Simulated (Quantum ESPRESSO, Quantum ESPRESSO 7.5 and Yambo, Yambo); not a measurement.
## Converging GW for AgRhO2 (R-3m) in Yambo

Wanted: a converged G0W0 gap of AgRhO2 (R-3m), or an estimate of the limit.

Method: PBEsol and many-body steps on it, plane waves, in Quantum ESPRESSO 7.5 and Yambo 5.3.0.

### 1. The structure

The structure is trigonal, space group R-3m (No. 166). The conventional cell has a = 3.118 Å, b = 3.118 Å, c = 18.999 Å, α = 90.00°, β = 90.00°, γ = 120.00°. Nearest to Ag lie 2 O at 2.15 Å. Nearest to Rh lie 6 O at 2.07 Å. Nearest to O lie 3 Rh at 2.07 Å and 1 Ag at 2.15 Å. Farther neighbours and most contacts between anions are not listed.

Coordinates:

```cif
data_structure
_symmetry_space_group_name_H-M 'R-3m:H'
_symmetry_Int_Tables_number 166
_cell_length_a 3.1184
_cell_length_b 3.1184
_cell_length_c 18.9994
_cell_angle_alpha 90.000
_cell_angle_beta 90.000
_cell_angle_gamma 120.000
_cell_volume 160.01
loop_
_atom_site_label
_atom_site_type_symbol
_atom_site_symmetry_multiplicity
_atom_site_Wyckoff_symbol
_atom_site_fract_x
_atom_site_fract_y
_atom_site_fract_z
_atom_site_occupancy
Ag1 Ag 3 a 0.00000 0.00000 0.00000 1
Rh1 Rh 3 b 0.66667 0.33333 0.83333 1
O1 O 6 c 0.00000 0.00000 0.88697 1
```

The cell and positions are those that the Materials Project relaxed with its own functionals (PBE, PBE+U or r2SCAN), kept fixed.

### 2. Empty states on the mesh, 4×4×4 mesh, 183 bands

This step: Quantum ESPRESSO 7.5; DFT, PBEsol, plane waves, norm-conserving pseudopotentials.

The sums over transitions need many empty states on a uniform mesh; this step solves for them.

pw.in reads:

```
&control
  calculation = 'nscf'
  prefix = 'x'
  outdir = 'o'
  pseudo_dir = 'pseudo'
/
&system
  ibrav = 0
  nat = 4
  ntyp = 3
  ecutwfc = 80.0
  nbnd = 183
  force_symmorphic = .true.
/
&electrons
  conv_thr = 1e-9
  electron_maxstep = 80
  diago_full_acc = .true.
  diago_thr_init = 5e-6
/
ATOMIC_SPECIES
  Ag 107.87 Ag.upf
  Rh 102.91 Rh.upf
  O 15.999 O.upf
CELL_PARAMETERS angstrom
  1.5592178274 0.9002148324 6.3331222100
  -1.5592178274 0.9002148324 6.3331222100
  0.0000000000 -1.8004296647 6.3331222100
ATOMIC_POSITIONS crystal
  Ag 0.0000000000 0.0000000000 0.0000000000
  Rh 0.5000000000 0.5000000000 0.5000000000
  O 0.8869750000 0.8869750000 0.8869750000
  O 0.1130250000 0.1130250000 0.1130250000
K_POINTS automatic
  4 4 4 0 0 0
```

Run with:

```sh
> OMP_NUM_THREADS=1 mpirun -n 4 pw.x -nk 4 -in pw.in > pw.out
```

The program printed:

```text
Program PWSCF v.7.5 starts

     This program is part of the open-source Quantum ESPRESSO suite
     for quantum simulation of materials; please cite
         "P. Giannozzi et al., J. Phys.:Condens. Matter 21 395502 (2009);
         "P. Giannozzi et al., J. Phys.:Condens. Matter 29 465901 (2017);
         "P. Giannozzi et al., J. Chem. Phys. 152 154105 (2020);
     in publications or presentations arising from this work. More details at

     Atomic positions and unit cell read from directory:
     o/x.save/

     Message from routine setup:
[...]
60.1943  61.0103  61.0250  61.7085  62.0687  63.2045  64.1257  65.1504
     [... 11 further rows ...]
   115.2797 115.6216 115.7549 116.4264 117.3667 117.6034 118.4860 118.9160
   119.3393 119.8940 119.9371 120.9255 121.1836 121.7692 121.8632

          k =-0.5278-0.3047 0.1733 (  4369 PWs)   bands (ev):

     [... further k-points ...]

     highest occupied, lowest unoccupied level (ev):    12.4115   13.0339

     XML data file, pseudopotentials, collected wavefunctions

=------------------------------------------------------------------------------=
   JOB DONE.
=------------------------------------------------------------------------------=
```

Wall time 72 s (4 MPI ranks of Arm Neoverse V1, shared host); peak memory 0.54 GiB.

This step gave:

- gap: 0.6223 eV
- k of the valence top: -0.5, -0.5, -0.5
- k of the conduction bottom: 0.25, -0.5, -0.5
- least direct gap: 0.6964 eV
- k points computed: 13
- lowest point of the top converged band, above the valence top: 109.2825 eV

On this mesh the gap is 0.622 eV.

The density comes from a self-consistent run that is not shown.

### 3. Conversion and set-up

This step: Yambo 5.3.0; conversion and set-up on PBEsol, plane waves, norm-conserving pseudopotentials.

The states are converted to the many-body program's format and the q mesh is built.

Run with:

```sh
> (cd o/x.save; p2y > p2y.log; mv SAVE ../..); yambo > setup.log
```

The program printed:

```text
 Yambo, version 5.3.0

 [02] CORE Variables Setup
 =========================

  [02.01] Unit cells
  ==================

  Cell kind             :  Unknown
  Atoms in the cell     :  Ag  Rh  O
  number of Ag atoms    :  1
  number of Rh atoms    :  1
  number of O  atoms    :  2

  List of atomic masses
  Mass of Ag    :  107.8700
  Mass of Rh    :  102.9100
  Mass of O     :  15.99900

  List of atomic coordinates    : [cc]
  Ag1       :  0.000000  0.000000  0.000000  order 1
  Rh1       :   0.0000      0.94486E-10   17.952      order 2
[...]
Q [ 1]         [rlu]:  0.000000  0.000000  0.000000
 Q [ 2]         [rlu]:  0.16170E-16  0.30048E-16  0.25000
 Q [ 3]         [rlu]: -0.89173E-16 -0.89173E-16 -0.50000
[...]
Q [ 8]         [rlu]:  0.250000  0.250000  0.250000
 Q [ 9]         [rlu]:  0.250000  0.250000  0.500000
 Q [10]         [rlu]:  0.250000  0.250000 -0.250000
 Q [11]         [rlu]:  0.250000  0.500000  0.500000
 Q [12]         [rlu]:  0.250000  0.500000  0.750000
 Q [13]         [rlu]: -0.500000 -0.500000 -0.500000

  [03.01] X indexes
  =================

   [03.01.01] Sigma indexes
   ========================

 [06] Game Over & Game summary
```

### 4. 43 bands, 61.2 eV

Now the one-shot GW correction: screening in the RPA, then the self-energy of the levels asked for.

This step: G0W0 on PBEsol, plane waves, norm-conserving pseudopotentials.

gw1.in reads:

```
HF_and_locXC
gw0
dyson
ppa
em1d
rim_cut
RandQpts= 1000000
RandGvec= 1 RL
EXXRLvcs= 80 Ry
VXCRLvcs= 320 Ry
Chimod= "HARTREE"
% BndsRnXp
 1 | 43 |
%
NGsBlkXp= 4.5 Ry
% LongDrXp
 1 | 1 | 1 |
%
% GbndRnge
 1 | 43 |
%
DysSolver= "n"
ExtendOut
PPAPntXp= 27.21138 eV
% QPkrange
 13 | 13 | 23 | 26 |
 11 | 11 | 23 | 26 |
 1 | 1 | 23 | 26 |
%
```

Run with:

```sh
> OMP_NUM_THREADS=1 mpirun -n 4 yambo -F gw1.in -J gw1 -C gw1 > gw1.log
```

The program printed:

```text
 Yambo, version 5.3.0

 [02] CORE Variables Setup
 =========================

  [... cell, symmetries and grids as in the set-up ...]

  [02.05] Energies & Occupations
  ==============================

  [X] === General ===
  [X] Electronic Temperature                        :  0.000000  0.000000 [eV K]
  [X] Bosonic    Temperature                        :  0.000000  0.000000 [eV K]
  [X] Finite Temperature mode                       : no
  [X] El. density                                   :  0.89995E+24 [cm-3]
  [X] Fermi Level                                   :  12.41153 [eV]

  [X] === Gaps and Widths ===
  [X] Conduction Band Min                           :  0.622327 [eV]
  [X] Valence Band Max                              :  0.000000 [eV]
  [X] Filled Bands                                  :  24
  [X] Empty Bands                                   :   25  183
  [X] Direct Gap                                    :  0.696431 [eV]
  [X] Direct Gap localized at k                     :  11
  [X] Indirect Gap                                  :  0.622327 [eV]
  [X] Indirect Gap between kpts                     :  13  11
  [X] Last valence band width                       :  0.940270 [eV]
  [X] 1st conduction band width                     :  1.300697 [eV]

 [03] Transferred momenta grid and indexing
 ==========================================

 IBZ Q-points                                      :  13
 BZ  Q-points                                      :   64

 K/Q-points units:
 rlu = crystal or reduced units; cc = cartesian coordinates; iku = interal k-units

 Q [ 1]         [rlu]:  0.000000  0.000000  0.000000
 Q [ 2]         [rlu]:  0.16170E-16  0.30048E-16  0.25000
 Q [ 3]         [rlu]: -0.89173E-16 -0.89173E-16 -0.50000
 Q [ 4]         [rlu]: -0.48287E-17  0.25000      0.25000
 Q [ 5]         [rlu]: -0.18030E-15  0.25000      0.50000
 Q [ 6]         [rlu]: -0.38909E-16  0.25000     -0.25000
 Q [ 7]         [rlu]: -0.10136E-15 -0.50000     -0.50000
 Q [ 8]         [rlu]:  0.250000  0.250000  0.250000
 Q [ 9]         [rlu]:  0.250000  0.250000  0.500000
 Q [10]         [rlu]:  0.250000  0.250000 -0.250000
 Q [11]         [rlu]:  0.250000  0.500000  0.500000
 Q [12]         [rlu]:  0.250000  0.500000  0.750000
 Q [13]         [rlu]: -0.500000 -0.500000 -0.500000

 [04] Coloumb potential Random Integration (RIM)
 ===============================================

  [04.01] RIM initialization
  ==========================

  * Diagonal components only detected *

  8 x (sBL volume)        :  0.086145 [a.u.]
  sBZ random points       :  1000000
  Points outside the sBZ  :   7994748
  RL volume               :  0.689161 [a.u.]
  Integrated volume       :  0.689614 [a.u.]

  [04.02] RIM integrals
  =====================

  Gamma point sphere radius             :  0.080111 [a.u.]
  Points outside the sphere             :   808970
  [Int_sBZ(q=0) 1/q^2]*(Vol_sBZ)^(-1/3) =:  7.274911
                                 should be <:  7.795600

  Summary of Coulomb integrals for non-metallic bands |Q|[au] RIM/Bare

  Q [1] 0.100000E-4 0.933207 * Q [8] 0.131251 0.672751
  Q [13] 0.262502 0.884900 * Q [2] 0.310883 1.134158
  Q [4] 0.319985 1.113736 * Q [9] 0.354062 1.055417
  Q [11] 0.377607 1.035194 * Q [6] 0.533107 1.044774
  Q [5] 0.549026 1.037560 * Q [12] 0.594231 1.023195
  Q [10] 0.617131 1.032754 * Q [3] 0.621766 1.031353
  Q [7] 0.639971 1.026292

 [WARNING] [Xp] User bands 1-43 break level degeneracy

 [05] Dipoles
 ============

  [05.01] Setup: observables and procedures
  =========================================

  [WARNING] [x,Vnl] slows the Dipoles computation. To neglect it rename the ns.kb_pp file

 [06] Dynamic Dielectric Matrix (PPA)
 ====================================

 [WR./gw1//ndb.pp]---------------------------------------------------------------
  Brillouin Zone Q/K grids (IBZ/BZ)                :   13   64   13   64
  RL vectors                                       :   5845 [WF]
  Coulomb cutoff potential                         : none
[...]
RL vectors in the sum                            :   5845
  [r,Vnl] included                                 : yes
  Field direction                                  :  0.577350E-5  0.577350E-5  0.577350E-5
  BZ energy Double Grid                            : no
  BZ energy DbGd points                            : 0
  BZ Q point size factor                           : -1.000000
  X Optical Averaged directions                    : none

 [07] Local Exchange-Correlation + Non-Local Fock
 ================================================

 [VXC] Plane waves :   34827
 [EXS] Plane waves :   4397

 QP @ state[ 1 ] K range:  1  1
 QP @ state[ 1 ] b range:  23  26
 QP @ state[ 2 ] K range:  11  11
 QP @ state[ 2 ] b range:  23  26
 QP @ state[ 3 ] K range:  13  13
 QP @ state[ 3 ] b range:  23  26

 [xc] Functional : Perdew, Burke & Ernzerhof SOL(X)+Perdew, Burke & Ernzerhof SOL(C)
 [xc] LIBXC used to calculate xc functional
  PP Number of Atomic Species                      :  3
  NLCC RL compoments                               :   34827
  PP Number of Atomic Species                      :  3
  NLCC RL compoments                               :   34827

 [xc] E_xc :  -31.83653 [Ha]
      E_xc :  -63.67307 [Ry]

  Local XC kind (lXC) : Perdew, Burke & Ernzerhof SOL(X)+Perdew, Burke & Ernzerhof SOL(C)
  Non-Local XC kind (nlXC) : Hartree-Fock

  Corrections @ K [1] :  [eV]
 <23|nlXC|23> = -27.22993  0.97507E-17 <23|lXC|23> = -21.86069  0.000000
 <24|nlXC|24> = -23.71086 -0.29063E-17 <24|lXC|24> = -19.91745 -0.18882E-15
 <25|nlXC|25> = -17.80798 -0.12213E-16 <25|lXC|25> = -20.04259  0.000000
 <26|nlXC|26> = -18.08166  0.12240E-17 <26|lXC|26> = -23.17490  0.37763E-15

  Corrections @ K [11] :  [eV]
 <23|nlXC|23> = -27.67997  0.88451E-17 <23|lXC|23> = -22.33113  0.000000
 <24|nlXC|24> = -27.12336  0.41996E-17 <24|lXC|24> = -22.43656 -0.27142E-15
[...]
Corrections @ K [13] :  [eV]
[...]
<24|nlXC|24> = -26.11701 -0.55373E-17 <24|lXC|24> = -21.75178 -0.37763E-15
 <25|nlXC|25> = -17.09209 -0.13881E-16 <25|lXC|25> = -20.37948  0.18882E-15
 <26|nlXC|26> = -17.76757  0.95306E-18 <26|lXC|26> = -22.88998  0.18882E-15

  [07.01] Hartree-Fock occupations report
  =======================================

  [Hartree-Fock] === General ===
  [Hartree-Fock] Electronic Temperature             :  0.000000  0.000000 [eV K]
  [Hartree-Fock] Bosonic    Temperature             :  0.000000  0.000000 [eV K]
  [Hartree-Fock] Finite Temperature mode            : no
  [Hartree-Fock] El. density                        :  0.89995E+24 [cm-3]
  [Hartree-Fock] Fermi Level                        :  12.41153 [eV]

  [Hartree-Fock] === Gaps and Widths ===
  [Hartree-Fock] Conduction Band Min                :  0.809428 [eV]
  [Hartree-Fock] Valence Band Max                   : -0.168262 [eV]
  [Hartree-Fock] Filled Bands                       :  24
  [Hartree-Fock] Empty Bands                        :   25  183
  [Hartree-Fock] Direct Gap                         :  1.184215 [eV]
  [Hartree-Fock] Direct Gap localized at k          :   4
  [Hartree-Fock] Indirect Gap                       :  0.977691 [eV]
  [Hartree-Fock] Indirect Gap between kpts          :   5   4
  [Hartree-Fock] Last valence band width            :  4.592641 [eV]
  [Hartree-Fock] 1st conduction band width          :  4.394205 [eV]

 [08] Dyson equation: Newton solver
 ==================================

  [08.01] G0W0 (W PPA)
  ====================

  [  GW  ] Bands range     :    1   43
  [GW/PPA] G damping       :  0.100000 [eV]

  QP @ state[ 1 ] K range:  1  1
  QP @ state[ 1 ] b range:  23  26
  QP @ state[ 2 ] K range:  11  11
  QP @ state[ 2 ] b range:  23  26
  QP @ state[ 3 ] K range:  13  13
  QP @ state[ 3 ] b range:  23  26

   Sc/G bands                                       :    1   43
   Sc/G damping                                     :  0.100000 ev
   Sc bands terminator                              : no
   Sx RL components                                 :   4397

   QP @ state[ 1 ] K range                          :  1  1
   QP @ state[ 1 ] b range                          :  23  26
   QP @ state[ 2 ] K range                          :  11  11
   QP @ state[ 2 ] b range                          :  23  26
   QP @ state[ 3 ] K range                          :  13  13
   QP @ state[ 3 ] b range                          :  23  26
   GF energies kind                                 : Perdew, Burke & Ernzerhof SOL(X)+Perdew, Burke & Ernzerhof SOL(C)
   GF WF`s kind                                     : Perdew, Burke & Ernzerhof SOL(X)+Perdew, Burke & Ernzerhof SOL(C)
   Xs energies kind                                 : Perdew, Burke & Ernzerhof SOL(X)+Perdew, Burke & Ernzerhof SOL(C)
   Xs WF`s kind                                     : Perdew, Burke & Ernzerhof SOL(X)+Perdew, Burke & Ernzerhof SOL(C)

 [11] Game Over & Game summary
```

This step gave:

| Quantity | Value |
| --- | --- |
| G0W0 gap on the points computed | 1.109 eV |
| starting gap on the mesh | 0.6223 eV |
| k of the valence top | -0.5, -0.5, -0.5 |
| k of the conduction bottom | 0.25, -0.5, -0.5 |
| least direct G0W0 gap on the computed points | 1.167 eV |
| Z at the valence top | 0.7498 |
| Z at the conduction bottom | 0.7716 |

The gap on the mesh goes from 0.62 eV to 1.11 eV, a correction of +0.49 eV.

[end of part 1 of 2]

[Paths, hosts, dates, memory and timing lines, banners, echoed tables and standing remarks are left out of the program output.]

[Logs are printed without paths, hosts, clocks, repeated set-up lines and the standing remarks that a program may print on its own settings, such as how far it seeks lower states.]

[Runs of the session that timed out or met a known fault of the program may be left out.]

[Hosts, paths, dates, database ids (printed as entryN), source tags and the programs' standing remarks are cut or masked in the printed files.]
